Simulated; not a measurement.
# BaBi3 (Pm-3m): coupling and resistivity by level of theory

Wanted: the spread of λ and resistivity of BaBi3 (Pm-3m) over levels of theory.

Calculated with an electronic-structure code; DFT PBEsol, scalar-relativistic, plane waves, PAW, in the first sound run; inputs show where later runs differ.

## Step 1: Set-up

It takes space group Pm-3m (No. 221, cubic). Conventional cell: a = 5.152 Å, b = 5.152 Å, c = 5.152 Å, α = 90.00°, β = 90.00°, γ = 90.00°. Nearest to Ba lie 12 Bi at 3.64 Å. Nearest to Bi lie 8 Bi at 3.64 Å and 4 Ba at 3.64 Å. Farther neighbours are not listed.

As a file:

```cif
data_structure
_symmetry_space_group_name_H-M 'Pm-3m'
_symmetry_Int_Tables_number 221
_cell_length_a 5.1524
_cell_length_b 5.1524
_cell_length_c 5.1524
_cell_angle_alpha 90.000
_cell_angle_beta 90.000
_cell_angle_gamma 90.000
_cell_volume 136.78
loop_
_atom_site_label
_atom_site_type_symbol
_atom_site_symmetry_multiplicity
_atom_site_Wyckoff_symbol
_atom_site_fract_x
_atom_site_fract_y
_atom_site_fract_z
_atom_site_occupancy
Ba1 Ba 1 a 0.00000 0.00000 0.00000 1
Bi1 Bi 3 c 0.00000 0.50000 0.50000 1
```

## Step 2: Relaxing cell and atoms

Lattice constant and positions set the bands and the force constants, so the cell is relaxed first.

Contents of input.yaml:

```yaml
crystal:
  lattice:
    - [5.15243152, 0.0, 0.0]
    - [0.0, 5.15243152, 0.0]
    - [0.0, 0.0, 5.15243152]
  atoms:
    - { symbol: Ba, position: [0.0, 0.0, 0.0] }
    - { symbol: Bi, position: [0.0, 0.5, 0.5] }
    - { symbol: Bi, position: [0.5, 0.0, 0.5] }
    - { symbol: Bi, position: [0.5, 0.5, 0.0] }
kpoints:
  mp_grid: { grid: [6, 6, 6] }
hamiltonian:
  xc: pbesol
scf:
  occupations: { method: gaussian, width: 0.1 }
output:
  forces: true
  stress: true
  eigenvalues: true
relax:
  adjacent_minimum: "off"
  f_tol: 0.005
  max_steps: 80
  cell: { stress_tol: 0.05 }
```

Launch:

```bash
dft run input.yaml --threads 8 --pin off --max-ram 16384MiB --backend cpu --events-out ev --progress --plain --runs-dir out
```

Numbers of over 12 decimals in the logs are rounded to 6 here.

The log of the run:

```text
[the first part of the log is left out]
  E_aug_tail   = -0.001375  (compensation charges beyond the density's cutoff)
  E_ewald      = -4998.694517
  E_core_change = 0.420690  (= ΣΔE_core)
  E_smearing   = -0.009409  (= −TS)
  E_closure    = -0.000000  (closes the sum)
  Σ components = -42590.805457   (vs F -42590.805457, Δ=0.00e0)
--- Forces (eV/Å), atoms counted from 1 ---
  atom   1  Ba     0.00000000     0.00000000     0.00000000
  atom   2  Bi     0.00000000     0.00000000     0.00000000
  atom   3  Bi    -0.00000000    -0.00000000     0.00000000
  atom   4  Bi     0.00000000    -0.00000000    -0.00000000
  max |Σ_I F_I| component: 1.50e-28 eV/Å
--- Stress (GPa, compression-positive) ---
       -0.029521      -0.000000      -0.000000
       -0.000000      -0.029521       0.000000
       -0.000000       0.000000      -0.029521
  P = ⅓ Tr σ = -0.0295 GPa (-0.295 kbar)
--- Band table (eV; the first three rows and the last of 20) ---
  k-point 0: bands = ["-16.3460", "-11.4544", "-11.4544", "-11.4544", "-11.4509", "-11.3531", "-11.3531", "-11.3437", "-11.3437", "-11.3324", "-11.3324", "-11.3324", "-11.2673", "-11.2673", "-11.2673", "-11.2444", "-1.7003", "-1.7003", "-1.7003", "-1.2212", "1.7399", "1.7399", "8.1830", "8.1830", "8.1830", "11.4928", "11.4928", "11.4928", "13.0285", "13.0285", "13.5983", "13.7681", "13.7681"]
  k-point 1: bands = ["-16.3443", "-11.4531", "-11.4453", "-11.4426", "-11.4426", "-11.3564", "-11.3501", "-11.3457", "-11.3402", "-11.3337", "-11.3332", "-11.3332", "-11.2799", "-11.2799", "-11.2673", "-11.2502", "-1.9454", "-1.6879", "-1.6879", "-0.8718", "1.5439", "1.7668", "8.2233", "8.2233", "8.3927", "10.5918", "11.0757", "11.0757", "12.9615", "13.7087", "13.8201", "13.9529", "13.9529"]
  k-point 2: bands = ["-16.3410", "-11.4504", "-11.4312", "-11.4102", "-11.4102", "-11.3693", "-11.3478", "-11.3462", "-11.3364", "-11.3364", "-11.3363", "-11.3260", "-11.3123", "-11.3123", "-11.2672", "-11.2652", "-2.2045", "-1.6630", "-1.6630", "-0.2844", "1.0341", "1.8224", "8.2880", "8.2880", "9.0274", "9.6876", "10.6303", "10.6303", "11.7240", "13.2453", "13.2453", "13.9366", "14.0769"]
  k-point 19: bands = ["-16.3353", "-11.4167", "-11.4167", "-11.4167", "-11.3871", "-11.3871", "-11.3871", "-11.3678", "-11.3477", "-11.3477", "-11.3477", "-11.3167", "-11.3167", "-11.2599", "-11.2599", "-11.2599", "-1.8158", "-1.8158", "-1.8158", "0.6873", "0.6873", "0.6873", "6.3075", "8.2769", "8.2769", "8.2769", "14.0598", "14.3055", "14.3055", "14.3055", "14.6506", "14.6506", "15.0986"]
--- Relaxed structure (3 steps of the walk, 3 accepted, 1 SCFs on fresh bases) ---
  F+E_penalty+E_count = -42590.80545682 eV   max|allowed force component| = 1.475e-28 eV/Å   (the final SCF, on the basis selected at the relaxed cell)
  cell:  # Å, volume = 129.1697 Å³
    - [5.054989, 0, 0]
    - [0, 5.054989, 0.0]
    - [0, 0, 5.054989]
  atoms:
    - { symbol: Ba, position: [0, 0, 0] }
    - { symbol: Bi, position: [0, 0.500000, 0.500000] }
    - { symbol: Bi, position: [0.500000, 0, 0.500000] }
    - { symbol: Bi, position: [0.500000, 0.500000, 0] }
```

Wall time 3.3 s (8 threads of Arm Neoverse V2, shared host); peak memory 0.6 GiB; 23 s of CPU time.

Relaxation path:

```
step  energy less that of the first step (eV)  largest force component (eV/Å)  pressure (GPa)  volume (Å³)
   1                                   0.0000                          0.0000           -2.31       136.78
   2                                  -0.0587                          0.0000            0.31       128.23
   3                                  -0.0594                          0.0000           -0.03       129.17
   4                                  -0.0584                          0.0000           -0.03       129.17
```

The log counts 1 steps on a newly chosen plane-wave basis, not all of them marked here; energy and pressure can jump at such steps.

```
conventional cell, symmetrised  before  after  change
                         a (Å)   5.152  5.055  -1.9 %
                         b (Å)   5.152  5.055  -1.9 %
                         c (Å)   5.152  5.055  -1.9 %
              volume (Å³/atom)   34.20  32.29  -5.6 %
```

Final coordinates:

```cif
data_structure
_symmetry_space_group_name_H-M 'P 1'
_symmetry_Int_Tables_number 1
_cell_length_a 5.0550
_cell_length_b 5.0550
_cell_length_c 5.0550
_cell_angle_alpha 90.000
_cell_angle_beta 90.000
_cell_angle_gamma 90.000
_cell_volume 129.17
loop_
_atom_site_label
_atom_site_type_symbol
_atom_site_fract_x
_atom_site_fract_y
_atom_site_fract_z
_atom_site_occupancy
Ba1 Ba 0.00000 0.00000 0.00000 1
Bi2 Bi 0.00000 0.50000 0.50000 1
Bi3 Bi 0.50000 0.00000 0.50000 1
Bi4 Bi 0.50000 0.50000 0.00000 1
```

This step gave:

```
pressure          : -0.02952 GPa
volume per atom   : 32.29 Å³
metallic on mesh  : yes
gap on the k-mesh : 0 eV
```

The largest force is now zero by symmetry and the largest stress component 0.030 GPa.

## Step 3: Relaxing tightly for phonons (LDA, PAW)

The cell is relaxed at this level, with tight thresholds.

This step: DFT LDA, scalar-relativistic, plane waves, PAW.

Contents of input.yaml:

```yaml
crystal:
  lattice:
    - [5.0549891678, 0.0, 0.0]
    - [0.0, 5.0549891678, 0.0]
    - [0.0, 0.0, 5.0549891678]
  atoms:
    - { symbol: Ba, position: [0.0, 0.0, 0.0] }
    - { symbol: Bi, position: [0.0, 0.5, 0.5] }
    - { symbol: Bi, position: [0.5, 0.0, 0.5] }
    - { symbol: Bi, position: [0.5, 0.5, 0.0] }
kpoints:
  mp_grid: { grid: [6, 6, 6] }
hamiltonian:
  xc: lda
scf:
  occupations: { method: methfessel_paxton, width: 0.2 }
output:
  forces: true
  stress: true
  eigenvalues: true
relax:
  adjacent_minimum: "off"
  f_tol: 0.001
  max_steps: 60
  cell: { stress_tol: 0.01 }
```

The log of the run:

```text
[the first part of the log is left out]
  E_aug_tail   = -0.001571  (compensation charges beyond the density's cutoff)
  E_ewald      = -5049.439898
  E_core_change = 0.267861  (= ΣΔE_core)
  E_smearing   = 0.003507  (= −TS)
  E_closure    = 0.000000  (closes the sum)
  Σ components = -42039.442010   (vs F -42039.442010, Δ=0.00e0)
[...]
--- Stress (GPa, compression-positive) ---
        0.000826       0.000000      -0.000000
        0.000000       0.000826       0.000000
        0.000000       0.000000       0.000826
  P = ⅓ Tr σ = 0.0008 GPa (0.008 kbar)
--- Band table (eV; the first three rows and the last of 20) ---
[...]
--- Relaxed structure (4 steps of the walk, 4 accepted, 1 SCFs on fresh bases) ---
[...]
cell:  # Å, volume = 125.3144 Å³
    - [5.004188, 0, 0]
    - [0, 5.004188, 0.0]
    - [0, 0.0, 5.004188]
  atoms:
    - { symbol: Ba, position: [0, 0, 0] }
    - { symbol: Bi, position: [0, 0.5, 0.5] }
    - { symbol: Bi, position: [0.5, 0, 0.5] }
    - { symbol: Bi, position: [0.5, 0.5, 0] }
```

Wall time 3.7 s (8 threads); peak memory 0.57 GiB; 25 s of CPU time.

Step by step:

```
step  energy less that of the first step (eV)  largest force component (eV/Å)  pressure (GPa)  volume (Å³)
   1                                   0.0000                          0.0000           -1.40       129.17
   2                                  -0.0166                          0.0000            0.40       124.33
   3                                  -0.0177                          0.0000           -0.02       125.37
   4                                  -0.0177                          0.0000            0.00       125.31
   5                                  -0.0173                          0.0000            0.00       125.31
```

The log counts 1 steps on a newly chosen plane-wave basis, not all of them marked here; energy and pressure can jump at such steps.

```
conventional cell, symmetrised  before  after  change
                         a (Å)   5.055  5.004  -1.0 %
                         b (Å)   5.055  5.004  -1.0 %
                         c (Å)   5.055  5.004  -1.0 %
              volume (Å³/atom)   32.29  31.33  -3.0 %
```

Numbers from this step:

```
pressure        : 8.26e-4 GPa
volume per atom : 31.33 Å³
```

The largest force is now zero by symmetry and the largest stress component 8.3e-4 GPa, small enough for phonons.

(Continued in part 2 of 5.)

[Logs are printed without paths, hosts, clocks, repeated set-up lines and the standing remarks that a program may print on its own settings, such as how far it seeks lower states.]

[Hosts, paths, dates, database ids (printed as entryN), source tags and the programs' standing remarks are cut or masked in the printed files.]
